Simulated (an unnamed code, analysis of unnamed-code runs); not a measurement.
# KSc2F7 (Cmmm): the host for defect calculations

Aim: the runs on the perfect crystal KSc2F7 (Cmmm) that a defect calculation needs first.

Main program and level: unnamed code; plane-wave PAW DFT, PBEsol; relaxation of the host's cell and atoms, in the first sound run; inputs show where later runs differ.

### 1. Set-up

The structure is orthorhombic, space group Cmmm (No. 65). The conventional cell has a = 6.544 Å, b = 10.590 Å, c = 4.048 Å, α = 90.00°, β = 90.00°, γ = 90.00°. Nearest to K lie 10 F at 2.82 to 3.14 Å. Nearest to Sc lie 7 F at 2.03 to 2.12 Å. Nearest to F lie 2 Sc at 2.03 Å and 1 K at 3.14 Å. Nearest to F lie 2 Sc at 2.10 to 2.12 Å and 2 K at 2.82 Å. Nearest to F lie 2 Sc at 2.05 Å. Farther neighbours and most contacts between anions are not listed.

### 2. Host cell relaxation

Cell and atoms are relaxed together, until forces and stress fall under their thresholds.

The input, cell/input.yaml:

```yaml
crystal:
  lattice:
    - [3.272068, -5.2948105, 0.0]
    - [3.272068, 5.2948105, 0.0]
    - [0.0, 0.0, 4.0483448]
  atoms:
    - { symbol: K, position: [0.0, 0.0, 0.0] }
    - { symbol: Sc, position: [0.30657857, 0.69342143, 0.5] }
    - { symbol: Sc, position: [0.69342143, 0.30657857, 0.5] }
    - { symbol: F, position: [0.29680315, 0.70319685, 0.0] }
    - { symbol: F, position: [0.70319685, 0.29680315, 0.0] }
    - { symbol: F, position: [0.33323063, 0.04528462, 0.5] }
    - { symbol: F, position: [0.66676937, 0.95471538, 0.5] }
    - { symbol: F, position: [0.04528462, 0.33323063, 0.5] }
    - { symbol: F, position: [0.95471538, 0.66676937, 0.5] }
    - { symbol: F, position: [0.5, 0.5, 0.5] }
basis:
  ecutwfc: 420
  xc_grid: 2
hamiltonian:
  xc: pbesol
kpoints:
  mp_grid: { grid: [5, 5, 7] }
scf:
  occupations: { method: fixed }
  max_iter: 100
relax:
  f_tol: 0.005
  max_steps: 60
  cell: {}
output:
  forces: true
  stress: true
checkpoint:
  write: "../cell.run"
  compress: false
  write_wavefunctions: false
  write_every: 100000
```

Command:

```
$ dft run input.yaml --threads 4 --pin off --max-ram 7536MiB --backend cpu --events-out ev --progress --plain --runs-dir out
```

Numbers of over 12 decimals in the logs are rounded to 6 here.

What it wrote:

```text
[... repeated set-up lines and file paths are left out, and long positions are rounded to six places ...]
Engine: dft, x86_64-unknown-linux-gnu
Pseudopotentials: kind: paw
Pseudopotential: K, paw, valence charge 9, recommended cutoff 420 eV (normal), K.paw
Pseudopotential: Sc, paw, valence charge 11, recommended cutoff 420 eV (normal), Sc.paw
Pseudopotential: F, paw, valence charge 7, recommended cutoff 420 eV (normal), F.paw
Functional definition: PBEsol
  exchange = pbesol_x
  correlation = pbesol_c
Crystal: 10 atoms, lattice volume = 140.275 Å³
Basis set: ecut = 420 eV, 2743 PW (Γ), exchange–correlation on 90×90×60 points (8 copies of the dense FFT grid, shifted against one another)
Bands: 50, of which v1, the nominal top of the filled ones, is band 40 counted from 1 (39 counted from 0)
Symmetry: 8 space group operations
Space group: Cmmm (ITA 65), of the structure as read, at distance tolerance 5.2e-5 Å
k-points: 36 of 175
Non-local potential: K, projectors of the file, l = 0: 3, l = 1: 2, l = 2: 2
Non-local potential: Sc, projectors of the file, l = 0: 3, l = 1: 2, l = 2: 3, l = 3: 1
Non-local potential: F, projectors of the file, l = 0: 2, l = 1: 2, l = 2: 1
PAW form: soft (Blöchl's): semilocal exchange-correlation on the pseudo side does not see the compensation charge
PAW frozen core: K, regenerated for the run's functional, and the local potential with it (the file was generated under x = pbe(κ = 0.804, μ = 0.219515), c = pbe(β = 0.066725))
PAW frozen core: Sc, regenerated for the run's functional, and the local potential with it (the file was generated under x = pbe(κ = 0.804, μ = 0.219515), c = pbe(β = 0.066725))
PAW frozen core: F, regenerated for the run's functional, and the local potential with it (the file was generated under x = pbe(κ = 0.804, μ = 0.219515), c = pbe(β = 0.066725))
PAW one-centre angular grid: K, 110 points (default); XC on 64 Gauss nodes
PAW one-centre angular grid: Sc, 590 points (default); XC on 64 Gauss nodes
PAW one-centre angular grid: F, 110 points (default); XC on 64 Gauss nodes
Initial density: superposition of atomic densities (neutral atoms: chi_scale 0, normalization atom), corrected by the library's trained network
Initial wavefunctions: pseudopotential atomic-orbital guess
Functional: x = pbesol(κ = 0.804, μ = 0.123457), c = pbesol(β = 0.046)
SCF iter   1: F=—  HF=-11360.105640 eV  |F-HF|=—  |Δ(HF+E_count)|=         —  Δρ=1.48e-2  dr2=1.98e-1  ethr=1.77e-3  ⟨swp⟩=4.0  Hψ=6287  notcnv=0  defer=190
preconditioner: auto → Resta (q_TF=auto, 2.485 Å⁻¹)  ε∞=3.5  [insulator: Δε(μ)=5.612 eV  Ē_g=17.172 eV  n_scr=36 (ndim 8)  ℏωp=27.3 eV  f_vac=0.154  ε∞_Penn≈3.5]
SCF iter   2: F=—  HF=-11360.053841 eV  |F-HF|=—  |Δ(HF+E_count)|=   5.18e-2  Δρ=3.64e-3  dr2=9.72e-3  ethr=2.47e-4  ⟨swp⟩=2.0  Hψ=3207  notcnv=0  defer=270
SCF iter   3: F=—  HF=-11360.051686 eV  |F-HF|=—  |Δ(HF+E_count)|=   2.16e-3  Δρ=1.13e-3  dr2=1.28e-3  ethr=1.21e-5  ⟨swp⟩=2.0  Hψ=2681  notcnv=0  defer=216
automatic band count: iteration 3 solves 48 bands in place of 50: the levels show a gap, and the empty bands left out lie too high to hold charge; the band table lists the bands solved (type scf.n_extra_bands for more)
SCF iter   4: F=—  HF=-11360.051754 eV  |F-HF|=—  |Δ(HF+E_count)|=   6.82e-5  Δρ=2.48e-4  dr2=7.35e-5  ethr=1.59e-6  ⟨swp⟩=2.0  Hψ=3154  notcnv=0  defer=216
SCF iter   5: F=—  HF=-11360.052097 eV  |F-HF|=—  |Δ(HF+E_count)|=   3.43e-4  Δρ=1.24e-4  dr2=1.48e-5  ethr=9.18e-8  ⟨swp⟩=2.0  Hψ=2803  notcnv=0  defer=86
SCF iter   6: F=—  HF=-11360.052094 eV  |F-HF|=—  |Δ(HF+E_count)|=   2.33e-6  Δρ=3.38e-5  dr2=1.39e-6  ethr=1.84e-8  ⟨swp⟩=2.0  Hψ=2740  notcnv=0  defer=86
SCF iter   7: F=—  HF=-11360.052095 eV  |F-HF|=—  |Δ(HF+E_count)|=   1.05e-6  Δρ=8.73e-6  dr2=1.30e-7  ethr=1.74e-9  ⟨swp⟩=2.0  Hψ=2869  notcnv=0  defer=86
SCF iter   8: F=-11360.052095 eV  HF=-11360.052095 eV  |F-HF|=9.47e-9  |Δ(HF+E_count)|=   7.21e-8  Δρ=2.84e-6  dr2=1.01e-8  ethr=1.25e-10  ⟨swp⟩=4.0  Hψ=5281  notcnv=0
SCF 1 converged in 8 iterations: F = -11360.052095 eV  dr2 = 1.01e-8
  greatest PAW one-centre occupation: 0.998 electrons in one spin orbital (limit 2), on the Sc atom at site 2 (counted from 0), in its partial waves of l = 0
relax step   1: F+E_penalty+E_count = -11360.05209534 eV  Δ(F+E_penalty+E_count) = +0.000e0 eV  max|allowed force component| = 1.342e-1 eV/Å  Δτ_max = 0.0000 Å  P = -1.159 GPa  Ω = 140.275 Å³  (8 SCF iters, dr2 threshold 1.00e-7 eV, accepted)
[... the SCF cycles and remarks between the steps are left out from here to the last step ...]
relax step   2: F+E_penalty+E_count = -11360.06189749 eV  Δ(F+E_penalty+E_count) = -9.802e-3 eV  max|allowed force component| = 2.595e-2 eV/Å  Δτ_max = 0.0079 Å  P = -0.301 GPa  Ω = 139.404 Å³  energy of the carried Pulay correction = +3.397e-3 eV  (5 SCF iters, dr2 threshold 1.00e-6 eV, accepted)
relax step   3: F+E_penalty+E_count = -11360.06410133 eV  Δ(F+E_penalty+E_count) = -2.204e-3 eV  max|allowed force component| = 5.035e-3 eV/Å  Δτ_max = 0.0023 Å  P = +0.031 GPa  Ω = 138.977 Å³  energy of the carried Pulay correction = +5.069e-3 eV  (5 SCF iters, dr2 threshold 5.09e-7 eV, accepted)
relax step   4: F+E_penalty+E_count = -11360.06398608 eV  Δ(F+E_penalty+E_count) = +1.152e-4 eV  max|allowed force component| = 2.633e-3 eV/Å  Δτ_max = 0.0022 Å  P = +0.019 GPa  Ω = 139.013 Å³  energy of the carried Pulay correction = +4.926e-3 eV  (6 SCF iters, dr2 threshold 1.58e-9 eV, accepted)
relax step   5: F+E_penalty+E_count = -11360.05900450 eV  Δ(F+E_penalty+E_count) = +4.982e-3 eV  max|allowed force component| = 2.652e-3 eV/Å  Δτ_max = 0.0000 Å  P = -0.055 GPa  Ω = 139.013 Å³  stress off target by 8.15e-2 GPa  SCF on the basis re-selected at this cell (its energy is not comparable with the rows above)  (6 SCF iters)
relax step   6: F+E_penalty+E_count = -11360.05927984 eV  Δ(F+E_penalty+E_count) = -2.753e-4 eV  max|allowed force component| = 4.037e-3 eV/Å  Δτ_max = 0.0013 Å  P = -0.002 GPa  Ω = 138.949 Å³  energy of the carried Pulay correction = +2.561e-4 eV  (5 SCF iters, dr2 threshold 1.66e-8 eV, accepted)
iter 1 solved again at ethr=1.88e-9 eV; its pass at ethr=3.10e-3 eV (dr2=1.50e-6 eV) is discarded
SCF iter   1: F=—  HF=-11360.059014 eV  |F-HF|=—  |Δ(HF+E_count)|=         —  Δρ=1.76e-5  dr2=1.02e-7  ethr=1.88e-9  ⟨swp⟩=3.0  Hψ=11289  notcnv=0  defer=258
SCF iter   2: F=—  HF=-11360.059030 eV  |F-HF|=—  |Δ(HF+E_count)|=   1.60e-5  Δρ=1.08e-5  dr2=6.61e-8  ethr=1.27e-10  ⟨swp⟩=3.0  Hψ=3932  notcnv=0  defer=271
SCF iter   3: F=—  HF=-11360.059030 eV  |F-HF|=—  |Δ(HF+E_count)|=   4.27e-8  Δρ=6.06e-6  dr2=1.38e-8  ethr=8.26e-11  ⟨swp⟩=2.0  Hψ=2485  notcnv=0  defer=271
SCF iter   4: F=—  HF=-11360.059031 eV  |F-HF|=—  |Δ(HF+E_count)|=   9.96e-8  Δρ=2.00e-6  dr2=1.89e-9  ethr=1.73e-11  ⟨swp⟩=2.7  Hψ=2824  notcnv=0  defer=271
SCF iter   5: F=—  HF=-11360.059031 eV  |F-HF|=—  |Δ(HF+E_count)|=   9.79e-9  Δρ=4.55e-7  dr2=1.86e-10  ethr=2.37e-12  ⟨swp⟩=2.0  Hψ=2712  notcnv=0  defer=271
SCF iter   6: F=-11360.059031 eV  HF=-11360.059031 eV  |F-HF|=7.46e-11  |Δ(HF+E_count)|=  2.73e-11  Δρ=2.98e-7  dr2=6.00e-11  ethr=1.00e-12  ⟨swp⟩=4.0  Hψ=5643  notcnv=0
SCF 7 converged in 6 iterations: F = -11360.059031 eV  dr2 = 6.00e-11
relax step   7: F+E_penalty+E_count = -11360.05903060 eV  Δ(F+E_penalty+E_count) = +2.492e-4 eV  max|allowed force component| = 4.037e-3 eV/Å  Δτ_max = 0.0000 Å  P = -0.004 GPa  Ω = 138.949 Å³  stress off target by 9.96e-3 GPa  SCF on the basis re-selected at this cell (its energy is not comparable with the rows above)  (6 SCF iters)
basis re-selected at this cell: Δ(F+E_penalty+E_count) = +2.492e-4 eV, ΔP = -0.002 GPa vs the last step (what re-selecting the basis moved, of the pressure what is left beyond the Pulay correction that the steps carried, after the strain that the cell walked [...]
SCF converged after 6 iterations
Free energy (F): -11360.059031 eV
Harris-Foulkes:  -11360.059031 eV  (|F-HF|=7.46e-11)
Internal energy: -11360.059031 eV  (E = F + TS)
E sigma→0 (E₀):  -11360.059031 eV
Fermi energy:    2.288567 eV
--- Per-component energies (eV) ---
  E_band       = -751.741181
  E_kinetic    = 2223.705837
  E_local      = -6998.570138  (includes V_loc(G=0)·N_el)
  E_nonlocal   = 685.604751
  E_hartree    = 2594.604657
  E_xc         = -894.748570
  E_vxc        = -1136.129482  (∫ρ·V_xc dr)
  E_paw        = -3977.583938  (= ΣΔE_a)
  E_vpaw       = -715.575623  (= ΣTr[D̂ρ^β])
  E_aug_tail   = 0.014438  (compensation charges beyond the density's cutoff)
  E_ewald      = -4993.749103
  E_core_change = 0.663034  (= ΣΔE_core)
  E_smearing   = -0.000000  (= −TS)
  E_closure    = -0.000000  (closes the sum)
  Σ components = -11360.059031   (vs F -11360.059031, Δ=0.00e0)
--- Forces (eV/Å), atoms counted from 1 ---
  atom   1  K     -0.00000000     0.00000000     0.00000000
  atom   2  Sc     0.00000000     0.00403704     0.00000000
  atom   3  Sc    -0.00000000    -0.00403704    -0.00000000
  atom   4  F      0.00000000    -0.00016284     0.00000000
  atom   5  F      0.00000000     0.00016284    -0.00000000
  atom   6  F     -0.00055755    -0.00070995    -0.00000000
  atom   7  F      0.00055755     0.00070995     0.00000000
  atom   8  F     -0.00055755     0.00070995     0.00000000
  atom   9  F      0.00055755    -0.00070995     0.00000000
  atom  10  F      0.00000000     0.00000000     0.00000000
  max |Σ_I F_I| component: 8.67e-19 eV/Å
--- Stress (GPa, compression-positive) ---
       -0.003248       0.000000       0.000000
        0.000000       0.000830       0.000000
        0.000000       0.000000      -0.009963
  P = ⅓ Tr σ = -0.0041 GPa (-0.041 kbar)
--- Relaxed structure (5 steps of the walk, 5 accepted, 2 SCFs on fresh bases) ---
  F+E_penalty+E_count = -11360.05903060 eV   max|allowed force component| = 4.037e-3 eV/Å   (the final SCF, on the basis selected at the relaxed cell)
  cell:  # Å, volume = 138.9486 Å³
    - [3.253499, -5.292292, 1.1180359752965531e-18]
    - [3.253499, 5.292292, -1.118035975296555e-18]
    - [0, -8.548360940971796e-19, 4.034871]
  atoms:
    - { symbol: K, position: [0, 0, 0] }
    - { symbol: Sc, position: [0.306935, 0.693065, 0.500000] }
    - { symbol: Sc, position: [0.693065, 0.306935, 0.500000] }
    - { symbol: F, position: [0.297749, 0.702251, -1.3727052221406934e-19] }
    - { symbol: F, position: [0.702251, 0.297749, 1.372705222140693e-19] }
    - { symbol: F, position: [0.333723, 0.044280, 0.500000] }
    - { symbol: F, position: [0.666277, 0.955720, 0.500000] }
    - { symbol: F, position: [0.044280, 0.333723, 0.500000] }
    - { symbol: F, position: [0.955720, 0.666277, 0.500000] }
    - { symbol: F, position: [0.500000, 0.500000, 0.500000] }
```

Run time: 15 s. Hardware: 4 threads of Intel Xeon Platinum 8488C (Sapphire Rapids), shared host; peak memory 0.76 GiB.

Step by step:

| step | energy less that of the first step (eV) | largest force component (eV/Å) | pressure (GPa) | volume (Å³) |
| --- | --- | --- | --- | --- |
| 1 | 0.0000 | 0.1342 | -1.16 | 140.27 |
| 2 | -0.0098 | 0.0260 | -0.30 | 139.40 |
| 3 | -0.0120 | 0.0050 | 0.03 | 138.98 |
| 4 | -0.0119 | 0.0026 | 0.02 | 139.01 |
| 5 | -0.0069 | 0.0027 | -0.05 | 139.01 |
| 6 | -0.0072 | 0.0040 | 0.00 | 138.95 |
| 7* | -0.0069 | 0.0040 | 0.00 | 138.95 |

Relaxation steps marked * repeat the geometry before them on a plane-wave basis chosen anew for their cell, so energy and pressure can jump there. The log counts 2 steps on a newly chosen plane-wave basis, not all of them marked here; energy and pressure can jump at such steps.

Forces are held to the 8 operations that the run works with; a distortion that breaks them can't arise in this run.

| conventional cell, symmetrised | before | after | change |
| --- | --- | --- | --- |
| a (Å) | 6.544 | 6.507 | -0.6 % |
| b (Å) | 10.590 | 10.585 | -0.0 % |
| c (Å) | 4.048 | 4.035 | -0.3 % |
| volume (Å³/atom) | 14.03 | 13.89 | -0.9 % |

The atoms that moved most (Å, as changes of fractional coordinates times the final cell):

| atom | dx | dy | dz | length |
| --- | --- | --- | --- | --- |
| F4 | 0.000 | -0.010 | 0.000 | 0.010 |
| F5 | 0.000 | 0.010 | 0.000 | 0.010 |
| F7 | 0.002 | 0.008 | 0.000 | 0.008 |
| F9 | 0.002 | -0.008 | 0.000 | 0.008 |
| F8 | -0.002 | 0.008 | 0.000 | 0.008 |
| F6 | -0.002 | -0.008 | 0.000 | 0.008 |

Numbers from this step:

- pressure: -0.004127 GPa

The relaxation ends with a largest force component of 0.0040 eV/Å and a pressure of 0.00 GPa.

### 3. Dielectric tensors of the host

The response to a uniform electric field gives the electronic dielectric tensor.

This step: plane-wave PAW DFPT, PBEsol; dielectric tensors, Born charges and zone-centre modes of the host (unnamed code).

The input, eps/input.yaml:

```yaml
crystal:
  lattice:
    - [3.2534989567, -5.2922917781, 0.0]
    - [3.2534989567, 5.2922917781, 0.0]
    - [0.0, 0.0, 4.0348712247]
  atoms:
    - { symbol: K, position: [0.0, 0.0, 0.0] }
    - { symbol: Sc, position: [0.3069351227, 0.6930648773, 0.5] }
    - { symbol: Sc, position: [0.6930648773, 0.3069351227, 0.5] }
    - { symbol: F, position: [0.2977485033, 0.7022514967, 0.0] }
    - { symbol: F, position: [0.7022514967, 0.2977485033, 0.0] }
    - { symbol: F, position: [0.3337226402, 0.0442795502, 0.5] }
    - { symbol: F, position: [0.6662773598, 0.9557204498, 0.5] }
    - { symbol: F, position: [0.0442795502, 0.3337226402, 0.5] }
    - { symbol: F, position: [0.9557204498, 0.6662773598, 0.5] }
    - { symbol: F, position: [0.5, 0.5, 0.5] }
basis:
  ecutwfc: 420
hamiltonian:
  xc: pbesol
kpoints:
  mp_grid: { grid: [5, 5, 6] }
scf:
  occupations: { method: fixed }
  max_iter: 100
phonons:
  method: dfpt
  dielectric: true
  rigid_motions: translations
```

What it wrote:

```text
[...]
Crystal: 10 atoms, lattice volume = 138.949 Å³
Basis set: ecut = 420 eV, 2715 PW (Γ), exchange–correlation on 90×90×54 points (8 copies of the dense FFT grid, shifted against one another)
Bands: 50, of which v1, the nominal top of the filled ones, is band 40 counted from 1 (39 counted from 0)
Symmetry: 8 space group operations
k-points: 76 of 150 (irreducible under 1 space group operation, time reversal used)
[...]
SCF iter   1: F=—  HF=-11360.113154 eV  |F-HF|=—  |Δ(HF+E_count)|=         —  Δρ=1.49e-2  dr2=1.97e-1  ethr=1.77e-3  ⟨swp⟩=4.0  Hψ=13298  notcnv=0  defer=398
[...]
SCF iter  11: F=-11360.059221 eV  HF=-11360.059221 eV  |F-HF|=6.73e-11  |Δ(HF+E_count)|=  3.40e-10  Δρ=1.15e-7  dr2=2.17e-11  ethr=1.00e-12  ⟨swp⟩=12.2  Hψ=21104  notcnv=0
SCF 1 converged in 11 iterations: F = -11360.059221 eV  dr2 = 2.17e-11
[...]
NSCF: frozen V_eff on 8 k-points
DFPT response loops at Γ: preconditioner auto → none (the input reference at scf.mixing.eps_inf says where Resta's filter doesn't serve); β = 0.50; Broyden in place of MSR1
SCF converged after 11 iterations
Free energy (F): -11360.059221 eV
[...]
Internal energy: -11360.059221 eV  (E = F + TS)
E sigma→0 (E₀):  -11360.059221 eV
Fermi energy:    2.288582 eV
[...]
--- Band table (eV; the first three rows and the last of 76) ---
[...]
[... further k-points left out ...]
--- Phonons (Γ-DFPT): 15 representative perturbations + reference, on 76 of 150 k-points (Σ response iterations 59) ---
  k mesh reduced under 1 symmetry operation, with k and −k counted as one. Each operation leaves every solved perturbation unchanged. A smaller set is not considered because the run solves the response to a homogeneous field
  ASR residual: 1.810e-3 → 0.000e0 eV/Å²; symmetrization residual: 7.405e-6 eV/Å²
  ASR residual per site (eV/Å²): 1.27e-4 1.81e-3 1.81e-3 1.69e-3 1.69e-3 1.96e-5 1.96e-5 1.96e-5 1.96e-5 1.09e-4
  Γ frequencies (cm⁻¹): 0.00 0.00 0.00 79.55 90.13 98.81 101.23 115.84 129.39 140.98 150.40 155.80 159.21 170.10 183.31 200.49 238.46 291.49 315.19 326.46 354.02 364.87 365.65 374.46 383.30 437.57 454.70 457.14 473.31 531.59
  ε∞ (high-frequency dielectric tensor):
        2.496480    -0.000000     0.000000
       -0.000000     2.404464    -0.000000
        0.000000    -0.000000     2.389231
  ε⁰ (static dielectric tensor: ions relaxed, cell fixed):
       12.710283    -0.000000     0.000000
       -0.000000     9.409560     0.000000
        0.000000     0.000000     8.519458
  ε⁰ − ε∞ (ionic part):
       10.213803    -0.000000     0.000000
       -0.000000     7.005096     0.000000
        0.000000     0.000000     6.130227
  softest optical mode at Γ: 79.55 cm⁻¹; the repairs (sum rule, projections) moved no ω² at Γ by more than (5.24 cm⁻¹)²
  Born effective charges Z* (e; rows j = field, columns β = displacement):
    site 0:
         1.10312   -0.00000   -0.00000
        -0.00000    1.30608   -0.00000
         0.00000   -0.00000    1.28939
    site 1:
         3.93504   -0.00000   -0.00000
        -0.00000    3.49397   -0.00000
        -0.00000   -0.00000    3.76950
    site 2:
         3.93504   -0.00000    0.00000
        -0.00000    3.49397    0.00000
         0.00000    0.00000    3.76950
    site 3:
        -0.69902   -0.00000   -0.00000
        -0.00000   -0.65918   -0.00000
        -0.00000   -0.00000   -2.57528
    site 4:
        -0.69902   -0.00000    0.00000
        -0.00000   -0.65918    0.00000
         0.00000    0.00000   -2.57528
    site 5:
        -1.72239   -0.17182   -0.00000
        -0.22850   -1.08861    0.00000
        -0.00000    0.00000   -0.75769
    site 6:
        -1.72239   -0.17182    0.00000
        -0.22850   -1.08861   -0.00000
         0.00000   -0.00000   -0.75769
    site 7:
        -1.72239    0.17182    0.00000
         0.22850   -1.08861    0.00000
         0.00000    0.00000   -0.75769
    site 8:
        -1.72239    0.17182   -0.00000
         0.22850   -1.08861   -0.00000
        -0.00000   -0.00000   -0.75769
    site 9:
        -0.68561   -0.00000   -0.00000
        -0.00000   -2.62123   -0.00000
        -0.00000   -0.00000   -0.64708
  Z* charge neutrality: 7.584e-5 e pre-enforcement
  k-mesh period / interband length: 24.2 Å / 1.07 Å = 22.70 at k = (0.0000, 0.0000, 0.0000), direct gap 6.153 eV — 14 or more, which is no proof of convergence
  optical modes at Γ without the LO–TO term, one row a degenerate level:
      ω (cm⁻¹)  modes    IR ((D/Å)²/amu)
         79.55      1             1.7897
[...]
optical modes at Γ + LO–TO along q̂ = [1.0000, 0.0000, 0.0000]:
      ω (cm⁻¹)  modes    IR ((D/Å)²/amu)
[...]
optical modes at Γ + LO–TO along q̂ = [0.0000, 1.0000, 0.0000]:
      ω (cm⁻¹)  modes    IR ((D/Å)²/amu)
[...]
optical modes at Γ + LO–TO along q̂ = [0.0000, 0.0000, 1.0000]:
      ω (cm⁻¹)  modes    IR ((D/Å)²/amu)
[...]
315.19      1            17.6374
        326.46      1             0.0000
        354.02      1             0.0000
        364.87      1            12.1326
        365.65      1             9.2479
        374.46      1            11.4592
        383.30      1             0.0000
        437.57      1             0.0000
        454.70      1             0.0000
        473.31      1             0.0000
        531.59      1             2.4951
        637.00      1            33.2448
```

The job ended after 3.8 min (4 threads; peak memory 2.5 GiB).

The column dr2 measures how far the density is from self-consistency, as an energy; F and HF (Harris–Foulkes) agree once it is small.

Electronic dielectric tensor:

```
2.50 0.00 0.00
0.00 2.40 0.00
0.00 0.00 2.39
```

Static dielectric tensor:

```
12.71  0.00  0.00
 0.00  9.41  0.00
 0.00  0.00  8.52
```

The principal values of the electronic dielectric tensor are 2.39, 2.40 and 2.50. The principal values of the static dielectric tensor are 8.52, 9.41 and 12.71.

(Continued in part 2 of 3.)

[Logs are printed without paths, hosts, clocks, repeated set-up lines and the standing remarks that a program may print on its own settings, such as how far it seeks lower states.]

[Hosts, paths, dates, database ids (printed as entryN), source tags and the programs' standing remarks are cut or masked in the printed files.]

[Runs of the host that timed out are not shown.]

[For some hosts the program warned that the k-mesh of the response run may be too coarse for force constants and the static dielectric constant; such warnings are not always shown.]
